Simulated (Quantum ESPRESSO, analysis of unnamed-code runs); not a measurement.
# Al2HgS4 (Fd-3m), nudged elastic band: V_S hop (3.2 Å) (q = +2) (Quantum ESPRESSO)

How high is the barrier when S changes place in Al2HgS4 (Fd-3m)? The case: V_S hop (3.2 Å), charge +2, in a cell of 56 host atoms with 1 S taken out.

Calculated with Quantum ESPRESSO 7.5; Quantum ESPRESSO plane-wave DFT, PBEsol, GBRV 1.5 PBEsol potentials; nudged elastic band between two relaxed defect structures at fixed charge in a uniform background.

## (1) Starting point

The cell holds 55 atoms: 16 Al, 8 Hg and 31 S. Its edges and angles: a = 10.273 Å, b = 10.273 Å, c = 10.273 Å, α = 90.0°, β = 90.0°, γ = 90.0°. It derives from Al2HgS4 (space group Fd-3m). Nearest the centre at fractional (0.640, 0.750, 0.250): S48 at 1.62 Å, Al16 at 1.82 Å, Al4 at 1.84 Å, S55 at 2.76 Å, S44 at 2.78 Å, Al12 at 3.02 Å, Al8 at 3.02 Å, S26 at 3.25 Å. The cell carries charge +2.

The cell's shortest repeat is 10.3 Å.

## (2) Relaxation of the start point, charge +2

A barrier is counted from a minimum, so both ends are relaxed first. Small random displacements break the symmetry of the ideal sites, so that the defect can distort if it gains by it. The charge of +2 is set by the electron count, and a uniform background keeps the cell neutral.

File pw.in:

```
&CONTROL
  calculation = 'relax'
  prefix = 'pwscf'
  outdir = './tmp'
  pseudo_dir = './pseudo'
  tprnfor = .true.
  disk_io = 'low'
  nstep = 70
  forc_conv_thr = 0.0012
  etot_conv_thr = 0.0001
/
&SYSTEM
  ibrav = 0
  nat = 55
  ntyp = 3
  ecutwfc = 40
  ecutrho = 324
  nbnd = 168
  occupations = 'fixed'
  tot_charge = 2
  nosym = .true.
/
&ELECTRONS
  conv_thr = 6d-08
  electron_maxstep = 100
  mixing_beta = 0.5
/
&IONS
  ion_dynamics = 'bfgs'
/
ATOMIC_SPECIES
Al    26.9815 al_pbesol_v1.uspp.F.UPF
Hg   200.5920 hg_pbesol_v1.uspp.F.UPF
S     32.0600 s_pbesol_v1.4.uspp.F.UPF
CELL_PARAMETERS angstrom
  10.2731096174    0.0000000000    0.0000000000
   0.0000000000   10.2731096174    0.0000000000
   0.0000000000    0.0000000000   10.2731096174
ATOMIC_POSITIONS crystal
Al     0.1250000000    0.3750000000    0.3750000000
Al     0.1250000000    0.8750000000    0.8750000000
Al     0.6250000000    0.3750000000    0.8750000000
Al     0.6232480932    0.8748273957    0.3773299921
Al     0.3750000000    0.1250000000    0.3750000000
Al     0.3750000000    0.6250000000    0.8750000000
Al     0.8750000000    0.1250000000    0.8750000000
Al     0.8731780231    0.6238403259    0.3769655505
Al     0.3750000000    0.3750000000    0.1250000000
Al     0.3750000000    0.8750000000    0.6250000000
Al     0.8750000000    0.3750000000    0.6250000000
Al     0.8763250300    0.8725492795    0.1258752698
Al     0.1250000000    0.1250000000    0.1250000000
Al     0.1250000000    0.6250000000    0.6250000000
Al     0.6250000000    0.1250000000    0.6250000000
Al     0.6237986677    0.6270477989    0.1232996609
Hg     0.2500000000    0.2500000000    0.7500000000
Hg     0.2500000000    0.7500000000    0.2500000000
Hg     0.7500000000    0.2500000000    0.2500000000
Hg     0.7500000000    0.7500000000    0.7500000000
Hg     0.0000000000    0.0000000000    0.5000000000
Hg     0.0000000000    0.5000000000    0.0000000000
Hg     0.5010648600    0.0001849880    0.0027128740
Hg     0.4994626210    0.4992872271    0.5027804696
S      0.3898566062    0.1101433988    0.6101433988
S      0.3927766590    0.6101431784    0.1101769251
S      0.8898566062    0.1101433988    0.1101433988
S      0.8898566062    0.6101433988    0.6101433988
S      0.1101433988    0.3898566062    0.6101433988
S      0.1101433988    0.8898566062    0.1101433988
S      0.6111807869    0.3880653971    0.1122033086
S      0.6117278506    0.8921394860    0.6092457325
S      0.1101433988    0.1101433988    0.8898566062
S      0.1101433988    0.6101433988    0.3898566062
S      0.6129544209    0.1104695570    0.3905774448
S      0.6094863768    0.6122508500    0.8879448520
S      0.3898566062    0.3898566062    0.8898566062
S      0.3906770451    0.8895183354    0.3870744693
S      0.8898566062    0.3898566062    0.3898566062
S      0.8898566062    0.8898566062    0.8898566062
S      0.3601433938    0.1398566012    0.1398566012
S      0.3601433938    0.6398566012    0.6398566012
S      0.8601433938    0.1398566012    0.6398566012
S      0.8593410462    0.6397608751    0.1370503747
S      0.1398566012    0.3601433938    0.1398566012
S      0.1398566012    0.8601433938    0.6398566012
S      0.6398566012    0.3601433938    0.6398566012
S      0.6385748475    0.8601104019    0.1372328917
S      0.1398566012    0.1398566012    0.3601433938
S      0.1398566012    0.6398566012    0.8601433938
S      0.6398566012    0.1398566012    0.8601433938
S      0.3601433938    0.3601433938    0.3601433938
S      0.3601433938    0.8601433938    0.8601433938
S      0.8601433938    0.3601433938    0.8601433938
S      0.8593690924    0.8618638977    0.3579144577
K_POINTS gamma
```

The run is started by

```sh
$ OMP_NUM_THREADS=1 mpirun -n 4 pw.x -in pw.in > pw.out
```

The log of the run:

```text
[shortened: banners, details of potentials and solvers, and blank lines are left out]
     gamma-point specific algorithms are used
     one sub-group per band group will be used
     scalapack distributed-memory algorithm (size of sub-group:  2*  2 procs)
     bravais-lattice index     =            0
     lattice parameter (alat)  =      19.4134  a.u.
     unit-cell volume          =    7316.4830 (a.u.)^3
     number of atoms/cell      =           55
     number of atomic types    =            3
     number of electrons       =       328.00
     number of Kohn-Sham states=          168
     kinetic-energy cutoff     =      40.0000  Ry
     charge density cutoff     =     324.0000  Ry
     scf convergence threshold =      6.0E-08
     mixing beta               =       0.5000
     number of iterations used =            8  plain     mixing
     energy convergence thresh.=      1.0E-04
     force convergence thresh. =      1.2E-03
     Exchange-correlation= SLA  PW   PSX  PSC
                           (   1   4  10   8   0   0   0)
     nstep                     =           70
     crystal axes: (cart. coord. in units of alat)
               a(1) = (   1.000000   0.000000   0.000000 )
               a(2) = (   0.000000   1.000000   0.000000 )
               a(3) = (   0.000000   0.000000   1.000000 )
     PseudoPot. # 1 for Al read from file:
     al_pbesol_v1.uspp.F.UPF
     Pseudo is Ultrasoft + core correction, Zval =  3.0
[...]
PseudoPot. # 2 for Hg read from file:
     hg_pbesol_v1.uspp.F.UPF
     Pseudo is Ultrasoft + core correction, Zval = 12.0
[...]
PseudoPot. # 3 for S  read from file:
     s_pbesol_v1.4.uspp.F.UPF
     Pseudo is Ultrasoft + core correction, Zval =  6.0
[...]
atomic species   valence    mass     pseudopotential
     Al                3.00    26.98150     Al( 1.00)
     Hg               12.00   200.59200     Hg( 1.00)
     S                 6.00    32.06000     S ( 1.00)
     No symmetry found
     site n.     atom                  positions (alat units)
         1        Al     tau(   1) = (   0.1250000   0.3750000   0.3750000  )
         2        Al     tau(   2) = (   0.1250000   0.8750000   0.8750000  )
         3        Al     tau(   3) = (   0.6250000   0.3750000   0.8750000  )
         4        Al     tau(   4) = (   0.6232481   0.8748274   0.3773300  )
         5        Al     tau(   5) = (   0.3750000   0.1250000   0.3750000  )
         6        Al     tau(   6) = (   0.3750000   0.6250000   0.8750000  )
         7        Al     tau(   7) = (   0.8750000   0.1250000   0.8750000  )
         8        Al     tau(   8) = (   0.8731780   0.6238403   0.3769656  )
[...]
number of k points=     1
                       cart. coord. in units 2pi/alat
        k(    1) = (   0.0000000   0.0000000   0.0000000), wk =   2.0000000
     Dense  grid:   360564 G-vectors     FFT dimensions: ( 120, 120, 120)
     Smooth grid:   125012 G-vectors     FFT dimensions: (  80,  80,  80)
     starting charge     329.9608, renormalised to     328.0000
     Self-consistent Calculation
     iteration #  1     ecut=    40.00 Ry     beta= 0.50
     total energy              =   -1714.43091278 Ry
     estimated scf accuracy    <       3.31864065 Ry
     iteration #  2     ecut=    40.00 Ry     beta= 0.50
     total energy              =   -1714.88880057 Ry
     estimated scf accuracy    <       1.61356538 Ry
     iteration #  3     ecut=    40.00 Ry     beta= 0.50
     total energy              =   -1715.30612228 Ry
     estimated scf accuracy    <       0.44934279 Ry
[...]
estimated scf accuracy    <       0.00000398 Ry
[... 160 further cycles ...]
     iteration #  6     ecut=    40.00 Ry     beta= 0.50
     total energy              =   -1715.47694353 Ry
     estimated scf accuracy    <          5.3E-09 Ry
     iteration #  7     ecut=    40.00 Ry     beta= 0.50
     total energy              =   -1715.47694353 Ry
     estimated scf accuracy    <          2.4E-09 Ry
     iteration #  8     ecut=    40.00 Ry     beta= 0.50
     End of self-consistent calculation
          k = 0.0000 0.0000 0.0000 ( 15672 PWs)   bands (ev):
    -7.6544  -7.0398  -7.0386  -7.0361  -6.9996  -6.9992  -6.9288  -6.4069
    -6.0169  -6.0081  -6.0064  -5.9710  -5.9705  -5.8972  -5.8970  -5.8913
    -5.8347  -5.8250  -5.8247  -5.8085  -5.7679  -5.7675  -5.6599  -5.5252
    -5.5250  -5.4295  -5.4291  -5.3842  -5.3648  -5.3644  -5.3536  -0.7969
    -0.7965  -0.7227  -0.6802  -0.6204  -0.6196  -0.4504  -0.4494  -0.4160
    -0.3968  -0.3640  -0.3561  -0.3558  -0.2037  -0.1924  -0.1920  -0.1239
    -0.1237  -0.1037  -0.1003  -0.1001  -0.0398  -0.0396   0.0160   0.0222
     0.0225   0.0227   0.0427   0.0710   0.0711   0.0871   0.0876   0.1047
[...]
highest occupied, lowest unoccupied level (ev):     6.2649    7.5221
!    total energy              =   -1715.47694353 Ry
     estimated scf accuracy    <          2.4E-10 Ry
     The total energy is the sum of the following terms:
     one-electron contribution =    -206.11008915 Ry
     hartree contribution      =     306.23819445 Ry
     xc contribution           =    -637.70499543 Ry
     ewald contribution        =   -1177.90005340 Ry
     convergence has been achieved in   8 iterations
     Forces acting on atoms (cartesian axes, Ry/au):
     atom    1 type  1   force =     0.00022385    0.00036733   -0.00060362
     atom    2 type  1   force =     0.00014966   -0.00044008   -0.00022027
     atom    3 type  1   force =     0.00044893    0.00040376   -0.00003561
     atom    4 type  1   force =    -0.00026018    0.00141541    0.00023463
     atom    5 type  1   force =     0.00023542    0.00004819   -0.00063887
     atom    6 type  1   force =     0.00046012    0.00046109   -0.00031688
     atom    7 type  1   force =    -0.00046135    0.00026474   -0.00011263
     atom    8 type  1   force =     0.00135562   -0.00039943    0.00034056
[...]
Total force =     0.006808     Total SCF correction =     0.000037
     Energy error            =      1.2E-04 Ry
     Gradient error          =      1.7E-03 Ry/Bohr
     number of scf cycles    =  19
     number of bfgs steps    =  18
     energy             old  =   -1715.4768186476 Ry
     energy             new  =   -1715.4769435282 Ry
     CASE: energy            _new < energy            _old
     new trust radius        =       0.0073790929 bohr
     new conv_thr            =       0.0000000007 Ry
ATOMIC_POSITIONS (crystal)
Al               0.1254695749        0.3725278256        0.3745697295
Al               0.1240693686        0.8745654980        0.8759584527
Al               0.6255661793        0.3724960330        0.8745316828
Al               0.6242711606        0.9078841064        0.3757288789
Al               0.3726024175        0.1255860645        0.3744965138
Al               0.3725605836        0.6255671542        0.8745004034
Al               0.8745601581        0.1240156814        0.8759890635
Al               0.9078680728        0.6242450937        0.3756830384
[...]
Self-consistent Calculation
     iteration #  1     ecut=    40.00 Ry     beta= 0.50
     total energy              =   -1715.47701012 Ry
     estimated scf accuracy    <       0.00002379 Ry
     iteration #  2     ecut=    40.00 Ry     beta= 0.50
     total energy              =   -1715.47701499 Ry
     estimated scf accuracy    <       0.00000383 Ry
     iteration #  3     ecut=    40.00 Ry     beta= 0.50
     total energy              =   -1715.47701579 Ry
     estimated scf accuracy    <       0.00000057 Ry
[...]
estimated scf accuracy    <       0.00000009 Ry
     iteration #  5     ecut=    40.00 Ry     beta= 0.50
     total energy              =   -1715.47701597 Ry
     estimated scf accuracy    <       0.00000001 Ry
     iteration #  6     ecut=    40.00 Ry     beta= 0.50
     total energy              =   -1715.47701598 Ry
     estimated scf accuracy    <          3.2E-09 Ry
     iteration #  7     ecut=    40.00 Ry     beta= 0.50
     End of self-consistent calculation
          k = 0.0000 0.0000 0.0000 ( 15672 PWs)   bands (ev):
    -7.6544  -7.0432  -7.0423  -7.0303  -6.9990  -6.9984  -6.9288  -6.4072
    -6.0157  -6.0087  -6.0071  -5.9705  -5.9700  -5.8975  -5.8974  -5.8941
    -5.8323  -5.8248  -5.8245  -5.8072  -5.7680  -5.7679  -5.6631  -5.5266
    -5.5262  -5.4273  -5.4271  -5.3826  -5.3649  -5.3645  -5.3570  -0.7964
    -0.7960  -0.7226  -0.6747  -0.6211  -0.6205  -0.4512  -0.4504  -0.4159
    -0.4011  -0.3665  -0.3562  -0.3561  -0.2031  -0.1913  -0.1908  -0.1238
    -0.1236  -0.1016  -0.1006  -0.1004  -0.0391  -0.0390   0.0170   0.0208
     0.0211   0.0214   0.0415   0.0704   0.0705   0.0868   0.0871   0.1037
[...]
highest occupied, lowest unoccupied level (ev):     6.2644    7.5229
!    total energy              =   -1715.47701598 Ry
     estimated scf accuracy    <          3.4E-10 Ry
     The total energy is the sum of the following terms:
     one-electron contribution =    -206.07850843 Ry
     hartree contribution      =     306.22150157 Ry
     xc contribution           =    -637.70530219 Ry
     ewald contribution        =   -1177.91470694 Ry
     convergence has been achieved in   7 iterations
     Forces acting on atoms (cartesian axes, Ry/au):
     atom    1 type  1   force =     0.00027512   -0.00011091   -0.00030813
     atom    2 type  1   force =    -0.00018703   -0.00035346    0.00011617
     atom    3 type  1   force =     0.00017740   -0.00005206    0.00000035
     atom    4 type  1   force =    -0.00003887    0.00069758   -0.00014836
     atom    5 type  1   force =    -0.00019829    0.00007944   -0.00028843
     atom    6 type  1   force =    -0.00002123    0.00016821   -0.00024931
     atom    7 type  1   force =    -0.00038613   -0.00009068    0.00016682
     atom    8 type  1   force =     0.00077872   -0.00015880    0.00010514
[...]
Total force =     0.004828     Total SCF correction =     0.000045
     Energy error            =      7.2E-05 Ry
     Gradient error          =      9.4E-04 Ry/Bohr
     bfgs converged in  20 scf cycles and  19 bfgs steps
     (criteria: energy <  1.0E-04 Ry, force <  1.2E-03 Ry/Bohr)
     End of BFGS Geometry Optimization
     Final energy             =   -1715.4770159810 Ry
Begin final coordinates
ATOMIC_POSITIONS (crystal)
Al               0.1254695749        0.3725278256        0.3745697295
Al               0.1240693686        0.8745654980        0.8759584527
Al               0.6255661793        0.3724960330        0.8745316828
Al               0.6242711606        0.9078841064        0.3757288789
Al               0.3726024175        0.1255860645        0.3744965138
Al               0.3725605836        0.6255671542        0.8745004034
Al               0.8745601581        0.1240156814        0.8759890635
Al               0.9078680728        0.6242450937        0.3756830384
[...]
End final coordinates
   JOB DONE.
```

Elapsed: 15 min, on 4 MPI ranks of Arm Neoverse V1, shared host; peak memory 2.2 GiB.

The steps of the relaxation:

```
step  energy less that of the first step (eV)
   0                                   0.0000
   1                                  -0.4660
   2                                  -0.8352
   3                                  -1.1672
   4                                  -1.3014
   5                                  -1.3727
   6                                  -1.4477
   7                                  -1.5326
   8                                  -1.6031
   9                                  -1.6334
  10                                  -1.6689
  11                                  -1.6997
  12                                  -1.7097
  13                                  -1.7178
  14                                  -1.7231
  15                                  -1.7273
  16                                  -1.7299
  17                                  -1.7321
  18                                  -1.7338
  19                                  -1.7348
```

The atoms that moved most (Å):

```
atom      dx      dy      dz  length
Hg24  -0.353  -0.352   0.332   0.599
 Al8   0.356   0.004  -0.013   0.357
 Al4   0.011   0.340  -0.016   0.340
Al16   0.005  -0.028  -0.320   0.322
 S34   0.193   0.014  -0.013   0.194
 S35  -0.015   0.190  -0.021   0.192
 S36   0.020  -0.009  -0.174   0.175
 S55  -0.084  -0.110   0.091   0.166
```

Neighbours of S48 at the end:

```
atom  distance (Å)
Al16         2.404
 Al4         2.405
Al12         2.457
Hg23         2.531
 S55         3.167
 S44         3.168
 S26         3.523
 S38         3.524
```

Numbers from this step:

```
highest filled level                                                                              : 6.264 eV
lowest empty level                                                                                : 7.523 eV
r.m.s. move of the farther half of the atoms                                                      : 0.06544 Å
largest move from the ideal geometry of this structure, a common shift of the far atoms taken out : 0.6240 Å
```

The relaxation gained 1.735 eV and ended with a largest force component of 0.024 eV/Å.

[end of part 1 of 3]

[Logs are printed without paths, hosts, clocks, repeated set-up lines and the standing remarks that a program may print on its own settings, such as how far it seeks lower states.]

[Hosts, paths, dates, database ids (printed as entryN), source tags and the programs' standing remarks are cut or masked in the printed files.]
